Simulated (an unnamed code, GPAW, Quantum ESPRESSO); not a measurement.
**The valence band of MgTe as photoemission sees it**

What would valence photoemission of MgTe look like, and what sets its shape?

Main program and level: unnamed code, Quantum ESPRESSO 7.5 and GPAW 26.7.0; DFT, PBE, plane-wave PAW, default files, scalar-relativistic, in the first sound run; inputs show where later runs differ.

### Step 1. Set-up

Symmetry: P6_3mc, No. 186, hexagonal system. The conventional cell has a = 4.520 Å, b = 4.520 Å, c = 7.330 Å, α = 90.00°, β = 90.00°, γ = 120.00°. Nearest to Te lie 4 Mg at 2.74 to 2.82 Å. Mg has 4 Te at 2.74 to 2.82 Å nearest. Farther neighbours and most contacts between anions are not listed.

### Step 2. The base run

First the ground state, then the DOS by atom and shell, which the cross sections turn into spectra. The DOS is taken on a denser mesh than the density.

Input file input.yaml:

```yaml
crystal:
  lattice:
    - [4.52, 0.0, 0.0]
    - [-2.26, 3.9144348251, 0.0]
    - [0.0, 0.0, 7.33]
  atoms:
    - { symbol: Te, position: [0.6666666667, 0.3333333333, 0.885] }
    - { symbol: Te, position: [0.3333333333, 0.6666666667, 0.385] }
    - { symbol: Mg, position: [0.6666666667, 0.3333333333, 0.5] }
    - { symbol: Mg, position: [0.3333333333, 0.6666666667, 0.0] }
kpoints:
  mp_grid: { grid: [6, 6, 4] }
  band_path:
    path:
      - [[0.0, 0.0, 0.0], [0.5, 0.0, 0.0], [0.333333, 0.333333, 0.0], [0.0, 0.0, 0.0], [0.0, 0.0, 0.5], [0.5, 0.0, 0.5], [0.333333, 0.333333, 0.5], [0.0, 0.0, 0.5]]
      - [[0.5, 0.0, 0.5], [0.5, 0.0, 0.0]]
      - [[0.333333, 0.333333, 0.5], [0.333333, 0.333333, 0.0]]
    npoints: 10
scf:
  occupations: { method: fermi_dirac, width: 0.02 }
  n_extra_bands: 12
hamiltonian:
  xc: pbe
  pseudopotentials: { kind: paw }
output:
  forces: true
  stress: true
  dos:
    projected: true
    de: 0.05
    e_range: [-28, 12]
    nscf_kmesh: { grid: [12, 12, 6] }
  fatbands: true
```

On the command line:

```console
$ dft run input.yaml --threads 2 --pin off --max-ram 6144MiB --backend cpu --events-out ev --progress --plain --runs-dir out
```

Numbers of over 12 decimals in the logs are rounded to 6 here.

The log of the run:

```text
scf.n_extra_bands = 12 over 26 filled bands (N_el = 52.0): the run solves 38 bands
Engine: dft, aarch64-unknown-linux-gnu
Pseudopotentials: kind: paw
Pseudopotential: Te, paw, valence charge 16, recommended cutoff 420 eV (normal), Te.paw
Pseudopotential: Mg, paw, valence charge 10, recommended cutoff 420 eV (normal), Mg.paw
Functional definition: PBE
  parameter kappa = 0.804
  parameter beta = 0.066725
  exchange = pbe_x(kappa = kappa, mu = beta*pi^2/3)
  correlation = pbe_c(beta = beta)
Crystal: 4 atoms, lattice volume = 129.691 Å³
Basis set: ecut = 420 eV, 2539 PW (Γ), exchange–correlation on 64×64×100 points (8 copies of the dense FFT grid, shifted against one another)
Bands: 38, of which v1, the nominal top of the filled ones, is band 26 counted from 1 (25 counted from 0)
Symmetry: 12 space group operations
Space group: P63mc (ITA 186), of the structure as read, at distance tolerance 5.1e-5 Å
k-points: 21 of 144 (time reversal used)
Non-local potential: Te, projectors of the file, l = 0: 2, l = 1: 2, l = 2: 2, l = 3: 2
Non-local potential: Mg, projectors of the file, l = 0: 3, l = 1: 2, l = 2: 1
PAW form: soft (Blöchl's): semilocal exchange-correlation on the pseudo side does not see the compensation charge
PAW one-centre angular grid: Te, 590 points (default); XC on 64 Gauss nodes
PAW one-centre angular grid: Mg, 110 points (default); XC on 64 Gauss nodes
Initial density: superposition of atomic densities (neutral atoms: chi_scale 0, normalization atom), corrected by the library's trained network
Initial wavefunctions: pseudopotential atomic-orbital guess
Functional: x = pbe(κ = 0.804, μ = 0.219515), c = pbe(β = 0.066725)
SCF iter   1: F=—  HF=-17810.981242 eV  |F-HF|=—  |Δ(HF+E_count)|=         —  Δρ=8.11e-4  dr2=1.28e-3  ethr=1.77e-3  ⟨swp⟩=8.0  Hψ=3994  notcnv=0  defer=17
preconditioner: auto → Resta (q_TF=auto, 2.343 Å⁻¹)  ε∞=2.5  [insulator: Δε(μ)=2.552 eV  Ē_g=10.485 eV  σ=0.020 eV  W_gap=1.00  n_scr=22 (ndim 8)  ℏωp=13.0 eV  f_vac=0.097  D(μ)=0.00/eV (n_scr^D=0)  ε∞_Penn≈2.5]
SCF iter   2: F=—  HF=-17810.978137 eV  |F-HF|=—  |Δ(HF+E_count)|=   3.10e-3  Δρ=5.37e-4  dr2=7.73e-4  ethr=2.46e-6  ⟨swp⟩=3.7  Hψ=2045  notcnv=0  defer=95
SCF iter   3: F=—  HF=-17810.977929 eV  |F-HF|=—  |Δ(HF+E_count)|=   2.08e-4  Δρ=1.76e-4  dr2=6.41e-5  ethr=1.49e-6  ⟨swp⟩=2.1  Hψ=867  notcnv=0  defer=95
SCF iter   4: F=—  HF=-17810.978006 eV  |F-HF|=—  |Δ(HF+E_count)|=   7.64e-5  Δρ=7.58e-5  dr2=7.50e-6  ethr=1.23e-7  ⟨swp⟩=2.2  Hψ=937  notcnv=0  defer=95
SCF iter   5: F=—  HF=-17810.978008 eV  |F-HF|=—  |Δ(HF+E_count)|=   2.64e-6  Δρ=2.82e-5  dr2=1.31e-6  ethr=1.44e-8  ⟨swp⟩=2.0  Hψ=1165  notcnv=0  defer=95
SCF iter   6: F=-17810.978008 eV  HF=-17810.978008 eV  |F-HF|=3.46e-9  |Δ(HF+E_count)|=   2.24e-7  Δρ=4.44e-6  dr2=1.96e-8  ethr=1.92e-10  ⟨swp⟩=9.4  Hψ=4400  notcnv=0
SCF 1 converged in 6 iterations: F = -17810.978008 eV  dr2 = 1.96e-8
  greatest PAW one-centre occupation: 1.000 electrons in one spin orbital (limit 2), on the Mg atom at site 3 (counted from 0), in its partial waves of l = 0
NSCF: frozen V_eff on 93 k-points
NSCF: frozen V_eff on 76 k-points
SCF converged after 6 iterations
Free energy (F): -17810.978008 eV
Harris-Foulkes:  -17810.978008 eV  (|F-HF|=3.46e-9)
Internal energy: -17810.978008 eV  (E = F + TS)
E sigma→0 (E₀):  -17810.978008 eV
Fermi energy:    6.099367 eV
--- Per-component energies (eV) ---
  E_band       = -1316.418534
  E_kinetic    = 514.211394
  E_local      = -6541.901567  (includes V_loc(G=0)·N_el)
  E_nonlocal   = -428.059484
  E_hartree    = 3121.279458
  E_xc         = -307.271764
  E_vxc        = -284.090224  (∫ρ·V_xc dr)
  E_paw        = -9911.329581  (= ΣΔE_a)
  E_vpaw       = -819.136047  (= ΣTr[D̂ρ^β])
  E_aug_tail   = -0.000399  (compensation charges beyond the density's cutoff)
  E_ewald      = -4257.906065
  E_smearing   = -0.000000  (= −TS)
  E_closure    = 0.000000  (closes the sum)
  Σ components = -17810.978008   (vs F -17810.978008, Δ=0.00e0)
--- Forces (eV/Å), atoms counted from 1 ---
  atom   1  Te     0.00000000    -0.00000000    -0.23324070
  atom   2  Te    -0.00000000    -0.00000000    -0.23324070
  atom   3  Mg    -0.00000000     0.00000000     0.23326429
  atom   4  Mg     0.00000000    -0.00000000     0.23326429
  max |Σ_I F_I| component: 4.72e-5 eV/Å
--- Stress (GPa, compression-positive) ---
        2.873105       0.000000       0.000000
        0.000000       2.873105      -0.000000
        0.000000      -0.000000       1.486519
  P = ⅓ Tr σ = 2.4109 GPa (24.109 kbar)
--- Band table (eV; the first three rows and the last of 21) ---
  k-point 0: bands = [... 22 lower, 4.1663, 4.6672, 4.6672, 4.8185, 7.3801, 7.7335, 10.0363, 10.0363, ... 8 higher]
  k-point 1: bands = [... 22 lower, 4.2332, 4.2332, 4.5866, 4.5866, 7.8977, 8.0786, 10.0644, 10.0644, ... 8 higher]
  k-point 2: bands = [... 22 lower, 4.4030, 4.4030, 4.4030, 4.4030, 8.2757, 8.2757, 10.2830, 10.2830, ... 8 higher]
  k-point 20: bands = [... 22 lower, 2.6572, 2.6572, 4.1263, 4.1263, 8.6820, 8.6820, 9.9423, 9.9423, ... 8 higher]
```

Run time: 31 s. Hardware: 2 threads of Arm Neoverse V2, shared host; peak memory 0.49 GiB; 62 s of CPU time.

Numbers from this step:

| Property | Result |
| --- | --- |
| free energy | -17810.9780 eV |
| Fermi energy | 6.099 eV |
| symmetry operations | 12 |
| pressure | 2.411 GPa |
| gap on the k-mesh | 2.562 eV |
| zero of energy | valence-band maximum |
| share of occupied states in no projected shell | 0.0177 of the occupied states in the window |
| gap on the path | 2.562 eV |
| least direct gap on the path | 2.562 eV |
| valence top on path | 0 eV |

The electronic bands at the labelled points (eV, zero at the valence-band maximum; v1 is the highest filled band, c1 the lowest empty one):

| point | v4 | v3 | v2 | v1 | c1 | c2 | c3 | c4 |
| --- | --- | --- | --- | --- | --- | --- | --- | --- |
| Γ | -0.65 | -0.15 | -0.15 | 0.00 | 2.56 | 2.92 | 5.22 | 5.22 |
| halfway | -1.75 | -1.09 | -0.38 | -0.33 | 3.56 | 3.88 | 4.99 | 5.58 |
| M | -2.09 | -1.42 | -1.08 | -0.61 | 3.03 | 3.83 | 4.28 | 5.51 |
| halfway | -2.08 | -1.80 | -1.18 | -1.11 | 3.79 | 4.08 | 4.85 | 5.69 |
| K | -2.59 | -1.57 | -1.51 | -1.51 | 3.47 | 5.81 | 5.81 | 6.08 |
| halfway | -2.12 | -1.29 | -0.68 | -0.44 | 4.35 | 4.40 | 4.69 | 4.87 |
| Γ | -0.65 | -0.15 | -0.15 | 0.00 | 2.56 | 2.92 | 5.22 | 5.22 |
| halfway | -0.58 | -0.58 | -0.23 | -0.23 | 3.08 | 3.26 | 5.25 | 5.25 |
| A | -0.41 | -0.41 | -0.41 | -0.41 | 3.46 | 3.46 | 5.46 | 5.46 |
| halfway | -1.11 | -1.11 | -0.77 | -0.77 | 3.80 | 3.80 | 4.99 | 4.99 |
| L | -1.06 | -1.06 | -0.97 | -0.97 | 3.19 | 3.19 | 4.16 | 4.16 |
| halfway | -1.70 | -1.70 | -0.77 | -0.77 | 3.64 | 3.64 | 4.73 | 4.73 |
| H | -2.16 | -2.16 | -0.69 | -0.69 | 3.86 | 3.86 | 5.12 | 5.12 |
| halfway | -1.20 | -1.20 | -0.92 | -0.92 | 4.17 | 4.17 | 5.03 | 5.03 |
| A | -0.41 | -0.41 | -0.41 | -0.41 | 3.46 | 3.46 | 5.46 | 5.46 |
| jump to L | -1.06 | -1.06 | -0.97 | -0.97 | 3.19 | 3.19 | 4.16 | 4.16 |
| halfway | -1.67 | -1.32 | -0.84 | -0.75 | 3.10 | 3.19 | 4.71 | 5.00 |
| M | -2.09 | -1.42 | -1.08 | -0.61 | 3.03 | 3.83 | 4.28 | 5.51 |
| jump to H | -2.16 | -2.16 | -0.69 | -0.69 | 3.86 | 3.86 | 5.12 | 5.12 |
| halfway | -2.48 | -1.77 | -1.09 | -1.09 | 3.96 | 4.60 | 4.60 | 5.99 |
| K | -2.59 | -1.57 | -1.51 | -1.51 | 3.47 | 5.81 | 5.81 | 6.08 |

Of the projections kept (Te s, Te p, Mg s, not projected), the largest for each band there; the rest of the weight can lie on other orbitals:

| point | v4 | v3 | v2 | v1 | c1 | c2 | c3 | c4 |
| --- | --- | --- | --- | --- | --- | --- | --- | --- |
| Γ | Te p 0.97 | Te p 0.99 | Te p 0.99 | Te p 0.98 | Mg s 0.68 | Mg s 0.60 | not projected 1.00 | not projected 1.00 |
| M | Te p 0.93 | Te p 0.97 | Te p 0.94 | Te p 0.98 | not projected 0.60 | not projected 0.57 | not projected 0.59 | not projected 0.99 |
| K | Te p 0.98 | Te p 0.98 | Te p 0.95 | Te p 0.95 | not projected 0.99 | Mg s 0.57 | Mg s 0.57 | not projected 1.00 |
| Γ | Te p 0.97 | Te p 0.99 | Te p 0.99 | Te p 0.98 | Mg s 0.68 | Mg s 0.60 | not projected 1.00 | not projected 1.00 |
| A | Te p 0.98 | Te p 0.98 | Te p 0.98 | Te p 0.98 | Mg s 0.48 | Mg s 0.48 | not projected 0.99 | not projected 0.99 |
| L | Te p 0.97 | Te p 0.97 | Te p 0.96 | Te p 0.96 | not projected 0.59 | not projected 0.59 | not projected 0.77 | not projected 0.77 |

The DOS has structure finer than the step of the table below, so its rows give means over 1 eV, whole bins alone (the curve runs from -11.9 to 8.26 eV). Peaks (eV: height): total -9.6: 12.0, -3.0: 6.03, -0.7: 8.13, 3.9: 5.20; Te 5p -3.0: 4.39, -0.7: 7.83; Te 5s -9.6: 11.6; Mg 3s -9.8: 0.733, -3.0: 1.48, 3.9: 1.41, 4.8: 0.725; Mg 3p* 4.8: 3.46, 6.1: 3.72, 6.9: 4.30, 7.8: 3.19.

* holds the states left over by the projection beside any projected weight of its own. DOS against E, zero at the valence-band maximum; means over each step; values in states/eV/cell:

| E (eV) | total | Te 5p | Te 5s | Mg 3s | Mg 3p* |
| --- | --- | --- | --- | --- | --- |
| -11 | 0.00461 | 0 | 0.00320 | 0.00140 | 7.8e-6 |
| -10 | 3.98 | 0.0138 | 3.57 | 0.386 | 0.0127 |
| -9 | 0.0135 | 3.2e-5 | 0.0134 | 2.5e-5 | 6.4e-5 |
| -8 | 0 | 0 | 0 | 0 | 0 |
| -7 | 0 | 0 | 0 | 0 | 0 |
| -6 | 0 | 0 | 0 | 0 | 0 |
| -5 | 0 | 0 | 0 | 0 | 0 |
| -4 | 0.00405 | 0.00300 | 1.5e-5 | 0.00101 | 2.2e-5 |
| -3 | 3.24 | 2.38 | 0.0748 | 0.753 | 0.0283 |
| -2 | 2.66 | 2.40 | 0.0462 | 0.151 | 0.0630 |
| -1 | 5.32 | 5.08 | 0.0169 | 0.0611 | 0.161 |
| 0 | 0.776 | 0.756 | 4.7e-4 | 0.00101 | 0.0187 |
| 1 | 0 | 0 | 0 | 0 | 0 |
| 2 | 0 | 0 | 0 | 2.0e-6 | 0 |
| 3 | 0.783 | 0.0835 | 0.0358 | 0.246 | 0.418 |
| 4 | 3.35 | 0.371 | 0.126 | 0.905 | 1.95 |
| 5 | 3.63 | 0.299 | 0.0460 | 0.556 | 2.73 |
| 6 | 3.51 | 0.164 | 0.0193 | 0.278 | 3.05 |
| 7 | 3.50 | 0.126 | 0.0154 | 0.223 | 3.13 |

This run's widths, added to any smearing of the DOS itself: Gaussian 0.45 eV, Lorentzian 0.05 eV plus 0.08 an eV of depth. The intensity by binding energy, zero at the valence-band maximum; values in % of the maximum within 13 eV:

| binding energy (eV) | 21.2 eV | 40.8 eV | 1486.7 eV | 2984.3 eV | 9251.7 eV |
| --- | --- | --- | --- | --- | --- |
| -1.0 | 0.942 | 1.01 | 1.07 | 1.09 | 0.933 |
| -0.5 | 1.79 | 1.87 | 1.94 | 1.95 | 1.61 |
| 0.0 | 12.0 | 12.0 | 12.1 | 12.1 | 9.45 |
| 0.5 | 71.0 | 70.8 | 70.9 | 70.9 | 54.9 |
| 1.0 | 93.5 | 93.8 | 93.7 | 93.7 | 72.6 |
| 1.5 | 66.7 | 67.8 | 67.7 | 67.6 | 52.8 |
| 2.0 | 45.3 | 47.4 | 47.2 | 47.1 | 37.3 |
| 2.5 | 32.6 | 36.8 | 35.9 | 35.7 | 28.9 |
| 3.0 | 46.6 | 55.4 | 51.6 | 50.7 | 40.2 |
| 3.5 | 18.7 | 22.3 | 20.7 | 20.3 | 16.1 |
| 4.0 | 3.56 | 4.27 | 4.25 | 4.24 | 3.61 |
| 4.5 | 1.49 | 1.86 | 2.08 | 2.13 | 2.02 |
| 5.0 | 0.877 | 1.18 | 1.52 | 1.59 | 1.68 |
| 5.5 | 0.593 | 0.891 | 1.35 | 1.45 | 1.67 |
| 6.0 | 0.436 | 0.773 | 1.38 | 1.52 | 1.87 |
| 6.5 | 0.341 | 0.757 | 1.58 | 1.76 | 2.28 |
| 7.0 | 0.282 | 0.834 | 1.99 | 2.25 | 3.02 |
| 7.5 | 0.248 | 1.05 | 2.76 | 3.16 | 4.33 |
| 8.0 | 0.240 | 1.52 | 4.34 | 4.98 | 6.94 |
| 8.5 | 0.275 | 2.68 | 8.10 | 9.33 | 13.1 |
| 9.0 | 0.438 | 6.31 | 19.8 | 22.8 | 32.3 |
| 9.5 | 0.930 | 16.1 | 50.8 | 58.7 | 83.1 |
| 10.0 | 1.10 | 18.0 | 54.5 | 62.8 | 88.7 |
| 10.5 | 0.597 | 8.62 | 24.9 | 28.6 | 40.3 |
| 11.0 | 0.273 | 3.44 | 9.89 | 11.4 | 16.0 |
| 11.5 | - | 1.70 | 4.90 | 5.62 | 7.89 |

Maxima picked by a test of local sharpness, so broad peaks and shoulders can be missing; peaks within 0.45 eV of a curve's cut are left out. Valence peaks, by row:

| photon energy (eV) | binding energy (eV) | height (% of the maximum within 13 eV) | main shell | its share (%) |
| --- | --- | --- | --- | --- |
| 21.2 | 3.014 | 46.99 | Te 5p | 97.17 |
| 21.2 | 0.8135 | 100 | Te 5p | 99.87 |
| 40.8 | 9.814 | 19.79 | Te 5s | 83.72 |
| 40.8 | 3.014 | 55.9 | Te 5p | 80.31 |
| 40.8 | 0.8135 | 100 | Te 5p | 98.2 |
| 1487 | 9.764 | 61.25 | Te 5s | 97.57 |
| 1487 | 3.014 | 51.99 | Te 5p | 87.11 |
| 1487 | 0.8135 | 100 | Te 5p | 99.07 |
| 2984 | 9.764 | 70.67 | Te 5s | 98.38 |
| 2984 | 3.014 | 51.14 | Te 5p | 88.6 |
| 2984 | 0.8135 | 100 | Te 5p | 99.1 |
| 9252 | 9.764 | 100 | Te 5s | 99.28 |
| 9252 | 2.964 | 40.58 | Te 5p | 85.8 |
| 9252 | 0.8135 | 77.42 | Te 5p | 98.63 |

Shapes are the site's partial DOS without matrix elements, which overweights lines from ligand s bands. Intensity, Mg L2,3 against emission energy less the core level's binding energy, zero at the valence-band maximum; read off at these points:

| emission energy less the core level's binding energy (eV) | intensity, Mg L2,3 (% of the unpolarised maximum) |
| --- | --- |
| -11.50 | 2.31 |
| -11.00 | 4.96 |
| -10.50 | 13.8 |
| -10.00 | 26.4 |
| -9.94 | 26.8 |
| -9.50 | 16.0 |
| -9.00 | 5.47 |
| -8.50 | 2.53 |
| -8.00 | 1.49 |
| -7.50 | 1.04 |
| -7.00 | 0.818 |
| -6.50 | 0.726 |
| -6.00 | 0.727 |
| -5.50 | 0.831 |
| -5.00 | 1.11 |
| -4.50 | 1.81 |
| -4.00 | 4.15 |
| -3.50 | 25.8 |
| -3.00 | 97.0 |
| -2.50 | 31.9 |
| -2.00 | 19.1 |
| -1.50 | 12.8 |
| -1.00 | 7.84 |
| -0.50 | 2.17 |
| 0.00 | 0.596 |
| 0.50 | 0.405 |
| 1.00 | 0.305 |

Window up to 8.3 eV. Shell moments, by row:

| element | shell | occupied states an atom | centre of occupied part (eV) | rms width of occupied part (eV) | centre up to the window's top (eV) | rms width up to the window's top (eV) |
| --- | --- | --- | --- | --- | --- | --- |
| Te | 5s | 1.862 | -9.528 | 1.421 | -8.644 | 3.685 |
| Te | 5p | 5.318 | -1.601 | 0.9563 | -0.9616 | 2.206 |
| Mg | 3s | 0.6772 | -4.811 | 3.305 | 1.347 | 5.191 |
| Mg | 3p* | 0.1419 | -1.723 | 1.892 | 5.795 | 1.77 |

Shapes are the site's partial DOS without matrix elements, which overweights lines from ligand s bands. Emission peaks, by row:

| line | energy (eV) | height (%) |
| --- | --- | --- |
| Mg L2,3 | -9.964 | 26.84 |
| Mg L2,3 | -3.064 | 100 |

Recipe: projected DOS times atomic cross section and asymmetry factor (linear light, 0° from the polarisation), occupied states only, Fermi edge at 20 K, a Lorentzian width of 0.05 eV growing by 0.08 eV per eV of binding energy, and a resolution of 0.45 eV. Curves are cut 10 eV under the photon energy, above any shell that the free atom's threshold puts out of reach, or at the lower edge of the window: 11.2 eV at 21.2 eV, 12 eV at 40.8 eV, 12 eV at 1486.7 eV, 12 eV at 2984.3 eV and 12 eV at 9251.7 eV. A star in tables and legends marks shells that hold the states left over by the projection (1.8 % of the filled ones), a stand-in for orbitals that the files don't project on. Matrix elements of the solid and inelastic losses aren't modelled, nor non-dipole terms, which matter above 3 keV.

Share of each shell in the spectrum's area (%), by photon energy:

| shell | 21.2 eV | 40.8 eV | 1486.7 eV | 2984.3 eV | 9251.7 eV |
| --- | --- | --- | --- | --- | --- |
| Te 5s | 0.5 | 11.6 | 33.0 | 36.7 | 52.0 |
| Te 5p | 98.4 | 80.3 | 64.4 | 61.5 | 47.0 |
| Mg 3s | 1.1 | 7.5 | 2.6 | 1.8 | 1.0 |

At this level the gap is 2.56 eV on the path.

(Part 1 of 8 ends here.)

[Logs are printed without paths, hosts, clocks, repeated set-up lines and the standing remarks that a program may print on its own settings, such as how far it seeks lower states.]

[Hosts, paths, dates, database ids (printed as entryN), source tags and the programs' standing remarks are cut or masked in the printed files.]

[Maps of the electrostatic potential energy from the unnamed code leave out the sawtooth potential of an applied field or a dipole correction, so their vacuum need not be flat; work functions include it.]

[Peak lists hold at most the 14 tallest peaks of each spectrum; further lines can be left out.]
